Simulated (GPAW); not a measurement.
The Zn K edge of atom 1 in TiZnO3 (R-3), with 3 O at 2.05 Å and 3 O at 2.26 Å (distorted octahedral, site symmetry 3), was computed in 2 ways: full core hole (charged cell) and no core hole. Program and functional: GPAW, LDA, Gaussian full width 1.67 eV up to 4 eV, rising linearly to 3.5 eV at 25 eV; cells of 10 atoms.

Each run is counted from its own lowest empty level or Fermi level and scaled to a mean of 1 over its first 20 eV.

| E (eV) | run 1 | run 2 |
| --- | --- | --- |
| -2.0 | 0.00 | 0.00 |
| -1.5 | 0.00 | 0.00 |
| -1.0 | 0.01 | 0.01 |
| -0.5 | 0.04 | 0.04 |
| 0.0 | 0.09 | 0.10 |
| 0.5 | 0.14 | 0.17 |
| 1.0 | 0.14 | 0.21 |
| 1.5 | 0.11 | 0.19 |
| 2.0 | 0.11 | 0.18 |
| 2.5 | 0.15 | 0.23 |
| 3.0 | 0.16 | 0.29 |
| 3.5 | 0.14 | 0.30 |
| 4.0 | 0.11 | 0.30 |
| 4.5 | 0.12 | 0.45 |
| 5.0 | 0.23 | 0.86 |
| 5.5 | 0.47 | 1.55 |
| 6.0 | 0.79 | 2.33 |
| 6.5 | 1.13 | 2.88 |
| 7.0 | 1.42 | 2.99 |
| 7.5 | 1.65 | 2.63 |
| 8.0 | 1.84 | 2.13 |
| 8.5 | 1.98 | 1.77 |
| 9.0 | 2.08 | 1.59 |
| 9.5 | 2.06 | 1.43 |
| 10.0 | 1.90 | 1.25 |
| 10.5 | 1.65 | 1.10 |
| 11.0 | 1.45 | 1.05 |
| 11.5 | 1.40 | 1.08 |
| 12.0 | 1.44 | 1.12 |
| 12.5 | 1.49 | 1.11 |
| 13.0 | 1.51 | 1.07 |
| 13.5 | 1.49 | 1.01 |
| 14.0 | 1.45 | 0.95 |
| 14.5 | 1.40 | 0.88 |
| 15.0 | 1.31 | 0.81 |
| 15.5 | 1.20 | 0.74 |
| 16.0 | 1.08 | 0.67 |
| 16.5 | 0.97 | 0.62 |
| 17.0 | 0.88 | 0.59 |
| 17.5 | 0.83 | 0.57 |
| 18.0 | 0.79 | 0.57 |
| 18.5 | 0.77 | 0.57 |
| 19.0 | 0.76 | 0.57 |
| 19.5 | 0.75 | 0.57 |
| 20.0 | 0.74 | 0.57 |
| 20.5 | 0.73 | 0.57 |
| 21.0 | 0.72 | 0.57 |
| 21.5 | 0.70 | 0.57 |
| 22.0 | 0.68 | 0.56 |
| 22.5 | 0.66 | 0.55 |
| 23.0 | 0.63 | 0.53 |
| 23.5 | 0.61 | 0.52 |
| 24.0 | 0.60 | 0.51 |
| 24.5 | 0.60 | 0.51 |
| 25.0 | 0.61 | 0.51 |
| 25.5 | 0.63 | 0.53 |
| 26.0 | 0.66 | 0.56 |
| 26.5 | 0.69 | 0.58 |
| 27.0 | 0.72 | 0.60 |
| 27.5 | 0.74 | 0.61 |
| 28.0 | 0.74 | 0.60 |
| 28.5 | 0.73 | 0.60 |
| 29.0 | 0.72 | 0.58 |
| 29.5 | 0.70 | 0.58 |
| 30.0 | 0.69 | 0.58 |
| 30.5 | 0.68 | 0.59 |
| 31.0 | 0.69 | 0.60 |
| 31.5 | 0.70 | 0.63 |
| 32.0 | 0.73 | 0.66 |

**Question.** Which run is which?

Run 1: no core hole (area from −2 to 6 eV 1.2, main maxima 3.0 eV (0.16), 9.2 eV (2.09), 13.0 eV (1.51) and 27.8 eV (0.74)). Run 2: full core hole (charged cell) (area from −2 to 6 eV 3.0, main maxima 6.8 eV (3.02) and 12.2 eV (1.12)). With each curve scaled to its own mean, the area from −2 to 6 eV with the hole is 3.0 against 1.2, and the centre of weight from −1 to 20 eV moves by -1.7 eV: the hole pulls the absorber's empty states down.

Run times and hardware (GPAW, LDA, TiZnO3, 10 atoms, cutoff 500 eV), all on 4 MPI ranks of Intel Xeon 6975P-C (Granite Rapids), shared host:

| run | k-mesh | spectrum's k-mesh | empty bands | core hole | wall time |
| --- | --- | --- | --- | --- | --- |
| SCF | 6×6×6 | – | – | – | 82 s |
| core-level spectrum | 6×6×6 | 5×5×5 | 77 | – | 2.4 min |
| core-level spectrum | 5×5×5 | 5×5×5 | 77 | FCH | 1.8 min |

[Hosts, paths, dates, database ids (printed as entryN), source tags and the programs' standing remarks are cut or masked in the printed files.]

[Lists of maxima count a maximum above −3 eV only where it reaches 4 % of the highest in the window and stands out from its surroundings by 2 % of it (1.5 % where it reaches 55 %); shoulders and weaker maxima are passed over, and of the rest the first, up to two pre-edge ones and the few strongest are named.]
